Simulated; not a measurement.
**CdSe (Cadmoselite): how G0W0 depends on its starting point**

How much of the starting functional survives in the G0W0 gap of CdSe (Cadmoselite)?

Calculated with an electronic-structure code; G0W0 on several functionals, plane waves, PAW.

The database entry behind the starting cell differs from later determinations by our own check (inner coordinate of an old entry), so it need not match the best structure at ambient conditions.

In doubt: masses and optical values from hybrid runs of this build are listed as unsure (step 4), which bears on the screening that GW takes from such a start.

## 1. The structure

The structure is hexagonal, space group P6_3mc (No. 186). Conventional cell: a = 4.300 Å, b = 4.300 Å, c = 7.020 Å, α = 90.00°, β = 90.00°, γ = 120.00°. Nearest to Cd lie 4 Se at 2.61 to 2.70 Å. Nearest to Se lie 4 Cd at 2.61 to 2.70 Å. Farther neighbours and most contacts between anions are not listed.

The cell and positions come from the Crystallography Open Database and are kept as given unless a step says otherwise. The default PAW set here is soft_2. Its files were made with PBE.

## 2. G0W0 on LDA

G0W0 replaces the xc potential by the self-energy, built once from these orbitals. Only a window of levels is corrected, while the sums run over the empty bands that the input names.

This step: G0W0 on LDA, plane waves, PAW.

File input.yaml:

```yaml
crystal:
  lattice:
    - [4.3, 0.0, 0.0]
    - [-2.15, 3.7239092363, 0.0]
    - [0.0, 0.0, 7.02]
  atoms:
    - { symbol: Cd, position: [0.3333333333, 0.6666666667, 0.0] }
    - { symbol: Cd, position: [0.6666666667, 0.3333333333, 0.5] }
    - { symbol: Se, position: [0.3333333333, 0.6666666667, 0.385] }
    - { symbol: Se, position: [0.6666666667, 0.3333333333, 0.885] }
kpoints:
  mp_grid: { grid: [6, 6, 2] }
hamiltonian:
  xc: lda
scf:
  occupations: { method: fixed }
gw:
  n_empty_bands: 335
  ecut_chi: 120
  qp_bands: [v2, c2]
  qp_kpoints: band_edges
  screening: { model: contour_deformation }
```

Launch:

```console
dft run input.yaml --threads 3 --pin off --max-ram 92160MiB --backend cuda --events-out ev --progress --plain --runs-dir out --devices 1 --max-vram 13GiB
```

Numbers of over 12 decimals in the logs are rounded to 6 here.

What it wrote:

```text
GPUs: using 1 of 1 available (devices: 1).
Engine: dft, x86_64-unknown-linux-gnu
Pseudopotentials: kind: paw
Pseudopotential: Cd, paw, valence charge 20, recommended cutoff 420 eV (normal), Cd.paw
Pseudopotential: Se, paw, valence charge 16, recommended cutoff 420 eV (normal), Se.paw
Functional definition: SPW92
  exchange = slater_x
  correlation = pw_c
device memory: the entry about to start is reckoned to put 1.9 GiB on a device that reports 58.0 GiB free (of which the cap on the GPU budget leaves the run 13.0 GiB)
GPU FFT provider: cuFFT
GPU libraries: cuBLAS 13.8.2, cuFFT 12.4.0, cuSOLVER 12.3.4
Crystal: 4 atoms, lattice volume = 112.410 Å³
Basis set: ecut = 420 eV, 2189 PW (Γ)
Bands: 44, of which v1, the nominal top of the filled ones, is band 36 counted from 1 (35 counted from 0)
Symmetry: 12 space group operations
Space group: P63mc (ITA 186), of the structure as read, at distance tolerance 4.8e-5 Å
k-points: 14 of 72
Non-local potential: Cd, projectors of the file, l = 0: 3, l = 1: 2, l = 2: 2, l = 3: 1
Non-local potential: Se, projectors of the file, l = 0: 2, l = 1: 2, l = 2: 3, l = 3: 1
PAW form: soft (Blöchl's): semilocal exchange-correlation on the pseudo side does not see the compensation charge
PAW frozen core: Cd, regenerated for the run's functional, and the local potential with it (the file was generated under x = pbe(κ = 0.804, μ = 0.219515), c = pbe(β = 0.066725))
PAW frozen core: Se, regenerated for the run's functional, and the local potential with it (the file was generated under x = pbe(κ = 0.804, μ = 0.219515), c = pbe(β = 0.066725))
PAW one-centre angular grid: Cd, 590 points (default); XC on 64 Gauss nodes
PAW one-centre angular grid: Se, 590 points (default); XC on 64 Gauss nodes
Initial density: superposition of atomic densities (neutral atoms: chi_scale 0, normalization atom), corrected by the library's trained network
Initial wavefunctions: pseudopotential atomic-orbital guess
GPU buffer pool allocated for 43200 grid points (all kernels)
GPU transforms: local potential and band sums: pruned to the plane-wave sphere, on 30×30×48
Functional: x = slater, c = lda
SCF iter   1: F=—  HF=-27004.433722 eV  |F-HF|=—  |Δ(HF+E_count)|=         —  Δρ=7.13e-3  dr2=4.38e-2  ethr=1.77e-3  ⟨swp⟩=4.8  Hψ=1877  notcnv=0  defer=82
preconditioner: auto → Resta (q_TF=auto, 2.533 Å⁻¹)  ε∞=4.1  [insulator: Δε(μ)=0.375 eV  Ē_g=11.935 eV  n_scr=34 (ndim 8)  ℏωp=21.0 eV  f_vac=0.201  ε∞_Penn≈4.1]
SCF iter   2: F=—  HF=-27004.421712 eV  |F-HF|=—  |Δ(HF+E_count)|=   1.20e-2  Δρ=2.87e-3  dr2=7.51e-3  ethr=6.09e-5  ⟨swp⟩=2.0  Hψ=981  notcnv=0  defer=83
SCF iter   3: F=—  HF=-27004.420160 eV  |F-HF|=—  |Δ(HF+E_count)|=   1.55e-3  Δρ=1.03e-3  dr2=1.02e-3  ethr=1.04e-5  ⟨swp⟩=2.0  Hψ=653  notcnv=0  defer=83
SCF iter   4: F=—  HF=-27004.420088 eV  |F-HF|=—  |Δ(HF+E_count)|=   7.14e-5  Δρ=1.69e-4  dr2=3.66e-5  ethr=1.41e-6  ⟨swp⟩=2.0  Hψ=661  notcnv=0  defer=83
SCF iter   5: F=—  HF=-27004.420108 eV  |F-HF|=—  |Δ(HF+E_count)|=   1.98e-5  Δρ=3.20e-5  dr2=1.94e-6  ethr=5.09e-8  ⟨swp⟩=2.0  Hψ=615  notcnv=0  defer=44
SCF iter   6: F=—  HF=-27004.420110 eV  |F-HF|=—  |Δ(HF+E_count)|=   1.50e-6  Δρ=8.51e-6  dr2=1.08e-7  ethr=2.69e-9  ⟨swp⟩=2.2  Hψ=962  notcnv=0  defer=44
SCF iter   7: F=-27004.420110 eV  HF=-27004.420110 eV  |F-HF|=2.02e-8  |Δ(HF+E_count)|=   2.65e-9  Δρ=4.35e-6  dr2=2.92e-8  ethr=1.39e-10  ⟨swp⟩=8.7  Hψ=2333  notcnv=0
SCF 1 converged in 7 iterations: F = -27004.420110 eV  dr2 = 2.92e-8
  greatest PAW one-centre occupation: 1.000 electrons in one spin orbital (limit 2), on the Cd atom at site 1 (counted from 0), in its partial waves of l = 0
device memory: the entry about to start is reckoned to put 2.4 GiB on a device that reports 57.3 GiB free (of which the cap on the GPU budget leaves the run 13.0 GiB)
NSCF: frozen V_eff on 14 k-points
the band table was solved once the SCF had ended and its energy, with any forces and stress, was formed, with the checks that follow a solve (2445 applications of the Hamiltonian). They found nothing against the state; the energy, forces and stress were not computed again (output.eigenvalues in the input reference)
device memory: the entry about to start is reckoned to put 5.6 GiB on a device that reports 57.4 GiB free (of which the cap on the GPU budget leaves the run 13.0 GiB)
NSCF: frozen V_eff on 14 k-points
G₀W₀ screening: q 1/14
[... further progress lines ...]
SCF converged after 7 iterations
Free energy (F): -27004.420110 eV
Harris-Foulkes:  -27004.420110 eV  (|F-HF|=2.02e-8)
Internal energy: -27004.420110 eV  (E = F + TS)
E sigma→0 (E₀):  -27004.420110 eV
Fermi energy:    7.153887 eV
--- Per-component energies (eV) ---
  E_band       = -1805.695734
  E_kinetic    = 1248.667583
  E_local      = -12802.973809  (includes V_loc(G=0)·N_el)
  E_nonlocal   = -1096.577483
  E_hartree    = 6070.258748
  E_xc         = -557.751624
  E_vxc        = -639.189194  (∫ρ·V_xc dr)
  E_paw        = -11549.007439  (= ΣΔE_a)
  E_vpaw       = -656.147368  (= ΣTr[D̂ρ^β])
  E_aug_tail   = -0.001179  (compensation charges beyond the density's cutoff)
  E_ewald      = -8323.002769
  E_core_change = 5.967862  (= ΣΔE_core)
  E_smearing   = -0.000000  (= −TS)
  E_closure    = 0.000000  (closes the sum)
  Σ components = -27004.420110   (vs F -27004.420110, Δ=0.00e0)
--- Band table (eV; the first three rows and the last of 14) ---
  k-point 0: bands = [... 32 lower, 6.4257, 7.1413, 7.1539, 7.1539, 7.5831, 9.0562, 12.9063, 12.9063, ... 4 higher]
  k-point 1: bands = [... 32 lower, 6.7742, 6.7742, 6.7742, 6.7742, 9.2798, 9.2798, 12.7963, 12.7963, ... 4 higher]
  k-point 2: bands = [... 32 lower, 5.6489, 6.0866, 6.9341, 6.9561, 8.9804, 10.0777, 12.2656, 13.2187, ... 4 higher]
  k-point 13: bands = [... 32 lower, 4.6185, 4.6185, 6.0869, 6.0869, 10.7786, 10.7786, 12.8875, 12.8875, ... 4 higher]
--- G₀W₀: contour deformation, 8 samples at zero and on the imaginary axis and 1 off it, 72 q-points, 335 empty bands' worth ---
  eigenvalues of the whole cell's RPA ε∞ on this k-mesh (on a slab, of 1 + 4πα/V) = 46.2494, 46.3037, 46.3037; static W/v taken at q = 0 is 0.021611
  bands read: the sum over 371 bands ends inside a degenerate multiplet in 7 slots, whose members it reads at an even weight; the widest, k=1: bands 371 to 372 (counted from 1) at 1/2 each
  gw.qp_kpoints: band_edges: 10 of 14 stored k-points solved, in 1 pass; an edge of the gap read off the rows below is read off those points alone
    valence top: of the k-points left out ik 8 came nearest to being solved in a further pass, in band 36 (counted from 1, as in the quasiparticle table): it holds the edge there only if its correction is more favourable than any solved in that band by at least 0.566 eV; those differ by 0.079 eV
    conduction bottom: of the k-points left out ik 8 came nearest to being solved in a further pass, in band 37 (counted from 1, as in the quasiparticle table): it holds the edge there only if its correction is more favourable than any solved in that band by at least 2.401 eV; those differ by 0.113 eV
    ik  band        ε_KS         Σx   Σc(E_QP)       V_xc       Z   E_QP_lin       E_QP  E_QP is
     0    35      7.1539   -19.8609     1.7499   -17.7920  0.7110     6.8250     6.8349  root
     0    36      7.1539   -19.8609     1.7499   -17.7920  0.7110     6.8250     6.8349  root
     0    37      7.5831    -9.7644    -3.3962   -13.5622  0.7413     8.0026     7.9847  root
     0    38      9.0562    -8.6254    -3.9329   -13.0098  0.7392     9.5303     9.5076  root
     1    35      6.7742   -19.3987     1.9113   -17.1339  0.7084     6.4075     6.4207  root
     1    36      6.7742   -19.3987     1.9113   -17.1339  0.7084     6.4075     6.4207  root
     1    37      9.2798    -9.3035    -3.8456   -13.5837  0.7345     9.7364     9.7145  root
     1    38      9.2798    -9.3035    -3.8456   -13.5837  0.7345     9.7364     9.7145  root
     2    35      6.9341   -19.5649     1.8359   -17.3921  0.7086     6.5860     6.5972  root
     2    36      6.9561   -19.1935     1.9368   -16.9000  0.7050     6.5859     6.5994  root
     2    37      8.9804   -10.7457    -3.3954   -14.4945  0.7298     9.3464     9.3339  root
     2    38     10.0777    -9.1208    -4.0914   -13.6681  0.7285    10.5571    10.5336  root
     3    35      6.4857   -18.9837     1.9891   -16.6252  0.7043     6.1020     6.1163  root
     3    36      6.4857   -18.9837     1.9891   -16.6252  0.7043     6.1020     6.1163  root
     3    37     10.1510    -9.5772    -4.0801   -14.1146  0.7248    10.6324    10.6084  root
     3    38     10.1510    -9.5772    -4.0801   -14.1146  0.7248    10.6324    10.6084  root
     4    35      6.3744   -18.3209     2.0442   -15.8934  0.7006     5.9752     5.9911  root
     4    36      6.5098   -19.0053     1.9965   -16.6417  0.7045     6.1283     6.1427  root
     4    37      9.9706    -9.2968    -4.0684   -13.8184  0.7267    10.4474    10.4238  root
     4    38     10.3971    -7.9142    -4.0756   -12.3927  0.7330    10.8184    10.8000  root
     5    35      5.9810   -18.3204     2.1420   -15.7834  0.7000     5.5670     5.5861  root
     5    36      5.9810   -18.3204     2.1420   -15.7834  0.7000     5.5670     5.5861  root
     5    37     10.1987    -8.0908    -4.0522   -12.5497  0.7326    10.6250    10.6055  root
     5    38     10.1987    -8.0908    -4.0522   -12.5497  0.7326    10.6250    10.6055  root
[...]
11    35      5.9859   -18.0733     2.1656   -15.5111  0.6962     5.5703     5.5893  root
    11    36      5.9859   -18.0733     2.1656   -15.5111  0.6962     5.5703     5.5893  root
    11    37     10.5398    -8.2828    -4.1698   -12.8755  0.7283    10.9869    10.9628  root
    11    38     10.5398    -8.2828    -4.1698   -12.8755  0.7283    10.9869    10.9628  root
    13    35      6.0869   -18.2063     2.1622   -15.6462  0.6974     5.6697     5.6890  root
    13    36      6.0869   -18.2063     2.1622   -15.6462  0.6974     5.6697     5.6890  root
    13    37     10.7786    -8.1730    -4.3119   -12.9406  0.7246    11.2569    11.2344  root
    13    38     10.7786    -8.1730    -4.3119   -12.9406  0.7246    11.2569    11.2344  root
```

It took 25 s on 1 × NVIDIA H100 80GB HBM3 (shared by 6 runs) with 3 threads of AMD EPYC 7R13 (Zen 3), shared host; peak memory 1.6 GiB.

In the SCF lines HF is the Harris–Foulkes energy and dr2 the Hartree energy of the density residual, in eV; the loop may stop once dr2 is under the threshold and the program's other checks hold. Hψ counts applications of the Hamiltonian.

Numbers from this step:

```
bands summed                                 : 371
RPA ε∞ on this mesh (eigenvalues)            : 46.25, 46.30, 46.30
plane waves in the screening matrix          : 325
q-points in the mesh                         : 72
G0W0 gap on the mesh                         : 1.150 eV
k of the valence top                         : 0, 0, 0
k of the conduction bottom                   : 0, 0, 0
starting gap on the mesh                     : 0.4292 eV
Z at the valence top                         : 0.7110
Z at the conduction bottom                   : 0.7413
least direct G0W0 gap on the computed points : 1.150 eV
```

The gap on the mesh goes from 0.43 eV to 1.15 eV, a correction of +0.72 eV. Between the two edge states, bare exchange in place of the xc potential would open the gap by 5.87 eV, and correlation takes back 5.15 eV.

## 3. G0W0 on PBE

One-shot GW remembers its start. Another functional's orbitals and levels show by how much.

This step: G0W0 on PBE, plane waves, PAW.

input.yaml: that of step 2 with these lines changed.

```diff
@@ -13,3 +13,3 @@
 hamiltonian:
-  xc: lda
+  xc: pbe
 scf:
```

What it wrote:

```text
GPUs: using 1 of 1 available (devices: 1).
[...]
GPU FFT provider: cuFFT
GPU libraries: cuBLAS 13.8.2, cuFFT 12.4.0, cuSOLVER 12.3.4
Crystal: 4 atoms, lattice volume = 112.410 Å³
Basis set: ecut = 420 eV, 2189 PW (Γ)
Bands: 44, of which v1, the nominal top of the filled ones, is band 36 counted from 1 (35 counted from 0)
[... 1 set-up line as in the run before ...]
[...]
k-points: 14 of 72
[...]
GPU buffer pool allocated for 43200 grid points (all kernels)
[...]
SCF iter   1: F=—  HF=-27449.505202 eV  |F-HF|=—  |Δ(HF+E_count)|=         —  Δρ=8.78e-4  dr2=1.66e-3  ethr=1.77e-3  ⟨swp⟩=4.9  Hψ=1878  notcnv=0  defer=82
[...]
SCF iter   6: F=-27449.506470 eV  HF=-27449.506470 eV  |F-HF|=1.82e-7  |Δ(HF+E_count)|=   1.38e-6  Δρ=9.83e-6  dr2=9.75e-8  ethr=1.39e-10  ⟨swp⟩=7.7  Hψ=2610  notcnv=0
SCF 1 converged in 6 iterations: F = -27449.506470 eV  dr2 = 9.75e-8
[...]
NSCF: frozen V_eff on 14 k-points
[...]
G₀W₀ screening: q 1/14
[... further progress lines ...]
SCF converged after 6 iterations
Free energy (F): -27449.506470 eV
[...]
Internal energy: -27449.506470 eV  (E = F + TS)
E sigma→0 (E₀):  -27449.506470 eV
Fermi energy:    7.476923 eV
[...]
--- Band table (eV; the first three rows and the last of 14) ---
  k-point 0: bands = [... 32 lower, 6.7613, 7.4679, 7.4769, 7.4769, 8.1800, 9.5997, 13.3658, 13.3658, ... 4 higher]
  k-point 1: bands = [... 32 lower, 7.1043, 7.1043, 7.1043, 7.1043, 9.8167, 9.8167, 13.2994, 13.2994, ... 4 higher]
  k-point 2: bands = [... 32 lower, 6.0578, 6.4284, 7.2612, 7.2807, 9.4952, 10.5859, 12.7608, 13.6857, ... 4 higher]
  k-point 13: bands = [... 32 lower, 4.9946, 4.9946, 6.4237, 6.4237, 11.2799, 11.2799, 13.3973, 13.3973, ... 4 higher]
[...]
0    35      7.4769   -19.8757     1.8585   -17.4748  0.7250     6.9005     6.9345  root
     0    36      7.4769   -19.8757     1.8585   -17.4748  0.7250     6.9005     6.9345  root
     0    37      8.1800    -9.3881    -3.3915   -12.8669  0.7565     8.2677     8.2673  root
     0    38      9.5997    -8.5231    -3.7992   -12.4852  0.7533     9.7643     9.7626  root
     1    35      7.1043   -19.4148     2.0140   -16.8215  0.7222     6.4821     6.5250  root
     1    36      7.1043   -19.4148     2.0140   -16.8215  0.7222     6.4821     6.5250  root
     1    37      9.8167    -9.1606    -3.7368   -13.0571  0.7489     9.9780     9.9763  root
     1    38      9.8167    -9.1606    -3.7368   -13.0571  0.7489     9.9780     9.9763  root
[...]
13    35      6.4237   -18.2252     2.2674   -15.3318  0.7120     5.7385     5.7977  root
    13    36      6.4237   -18.2252     2.2674   -15.3318  0.7120     5.7385     5.7977  root
    13    37     11.2799    -8.1039    -4.1492   -12.4559  0.7417    11.4858    11.4827  root
    13    38     11.2799    -8.1039    -4.1492   -12.4559  0.7417    11.4858    11.4827  root
```

It took 33 s on 1 × NVIDIA H100 80GB HBM3 (shared by 6 runs) with 3 threads; peak memory 1.6 GiB; 42 s of CPU time.

This step gave:

| Quantity | Value |
| --- | --- |
| bands summed | 371 |
| RPA ε∞ on this mesh (eigenvalues) | 15.58, 15.58, 15.85 |
| plane waves in the screening matrix | 325 |
| q-points in the mesh | 72 |
| G0W0 gap on the mesh | 1.333 eV |
| k of the valence top | 0, 0, 0 |
| k of the conduction bottom | 0, 0, 0 |
| starting gap on the mesh | 0.7031 eV |
| Z at the valence top | 0.7250 |
| Z at the conduction bottom | 0.7565 |
| least direct G0W0 gap on the computed points | 1.333 eV |

Against the run with 6×6×2 mesh, 335 empty bands, screening to 120 eV on LDA, the gap moves by +0.18 eV, while the start moved by +0.27 eV.

## 4. G0W0 on HSE06

This step: G0W0 on HSE06, plane waves, PAW.

input.yaml: that of step 3 with these lines changed.

```diff
@@ -13,3 +13,3 @@
 hamiltonian:
-  xc: pbe
+  xc: hse06
 scf:
```

What it wrote:

```text
GPUs: using 1 of 1 available (devices: 1).
[...]
davidson cushion auto → on  (no smearing: the cushion is to keep the highest requested band from converging to the state above it; pin scf.eigensolver.cushion to override)
[...]
GPU FFT provider: cuFFT
GPU libraries: cuBLAS 13.8.2, cuFFT 12.4.0, cuSOLVER 12.3.4
Crystal: 4 atoms, lattice volume = 112.410 Å³
Basis set: ecut = 420 eV, 2189 PW (Γ)
[...]
1    37     10.2123    -8.6084    -3.6359   -12.3341  0.8085    10.3022    10.3020  root
     1    38     10.2123    -8.6084    -3.6359   -12.3341  0.8085    10.3022    10.3020  root
[...]
13    35      5.7656   -18.1061     1.8984   -15.8561  0.7740     5.4114     5.4141  root
    13    36      5.7656   -18.1061     1.8984   -15.8561  0.7740     5.4114     5.4141  root
    13    37     11.7073    -7.5998    -3.9017   -11.6024  0.8034    11.8084    11.8082  root
    13    38     11.7073    -7.5998    -3.9017   -11.6024  0.8034    11.8084    11.8082  root
[key lines of the parts left out:]
Free energy (F): -27460.236685 eV
Fermi energy:    6.897587 eV
```

Elapsed: 69 s, on 1 × NVIDIA H100 80GB HBM3 (shared by 6 runs) with 3 threads; peak memory 2 GiB.

This step gave:

```
bands summed                                 : 371
RPA ε∞ on this mesh (eigenvalues)            : 5.807, 5.807, 5.846
plane waves in the screening matrix          : 325
G0W0 gap on the mesh                         : 1.964 eV
k of the valence top                         : 0, 0, 0
k of the conduction bottom                   : 0, 0, 0
starting gap on the mesh                     : 1.647 eV
least direct G0W0 gap on the computed points : 1.964 eV
```

Against the run with 6×6×2 mesh, 335 empty bands, screening to 120 eV on PBE, the gap moves by +0.63 eV, while the start moved by +0.94 eV.

## 5. The starts together

All on the 6×6×2 mesh with 335 empty bands and screening to 120 eV. Times are wall times on 1 × NVIDIA H100 80GB HBM3 (shared by 6 runs) with 3 threads of AMD EPYC 7R13 (Zen 3), shared host, good to a factor of about two.

```csv
start,starting gap (eV),shift (eV),G0W0 gap (eV),RPA ε∞ (harmonic mean),"Z (valence, conduction)",time
LDA,0.43,+0.72,1.15,46.29,"0.71, 0.74",25 s
PBE,0.70,+0.63,1.33,15.67,"0.72, 0.76",33 s
HSE06,1.65,+0.32,1.96,5.82,"0.79, 0.82",69 s
```

How the two edges are built up, in eV (the quasiparticle level is the starting level plus Σx plus Σc less Vxc):

```csv
run,edge,start,Σx,Σc,Vxc,Z,QP
LDA,valence top,7.15,-19.86,1.75,-17.79,0.71,6.83
LDA,conduction bottom,7.58,-9.76,-3.40,-13.56,0.74,7.98
PBE,valence top,7.48,-19.88,1.86,-17.47,0.72,6.93
PBE,conduction bottom,8.18,-9.39,-3.39,-12.87,0.76,8.27
HSE06,valence top,6.90,-19.66,1.60,-17.78,0.79,6.62
HSE06,conduction bottom,8.54,-8.72,-3.41,-12.16,0.82,8.59
```

For a hybrid start, Vxc holds its share of exact exchange.

## 6. Outcome

| Quantity | Value |
| --- | --- |
| G0W0@LDA | 1.15 eV (start 0.43 eV) |
| G0W0@PBE | 1.33 eV (start 0.70 eV) |
| G0W0@HSE06 | 1.96 eV (start 1.65 eV) |
| known limits | not at the basis limit; mesh may overstate the screening; no spin-orbit coupling; coarse k mesh |

In words: The starting gaps span 1.22 eV and the G0W0 gaps 0.81 eV. Between LDA and HSE06, 0.81 eV of the 1.22 eV survives, 67 %. The smallest correction, +0.32 eV, is on HSE06, the start nearest to reproducing itself. Bands and cutoff are finite, so the gap is not at the basis limit. The miss can reach some tenths of an eV and take either sign; the mesh is an error of its own. The 6×6×2 mesh is coarse for this cell (its supercell is 14 Å along the shortest edge). The RPA ε∞ on it, from the LDA start, is 46.25 and 46.30; such meshes misread the long-range screening, most where the gap is narrow. For the LDA start: The RPA ε∞ on this mesh reaches over 25; with a narrow direct gap a coarse mesh can overstate it, and the correction is then too small. The many-body steps are scalar-relativistic: spin-orbit coupling is not in them.

[Paths, hosts, dates, memory and timing lines, banners, echoed tables and standing remarks are left out of the program output.]

[Logs are printed without paths, hosts, clocks, repeated set-up lines and the standing remarks that a program may print on its own settings, such as how far it seeks lower states.]

[Runs of the session that timed out or met a known fault of the program may be left out.]

[Cells called generated may have been cut or substituted from an entry of the Crystallography Open Database or the Materials Project.]

[Hosts, paths, dates, database ids (printed as entryN), source tags and the programs' standing remarks are cut or masked in the printed files.]
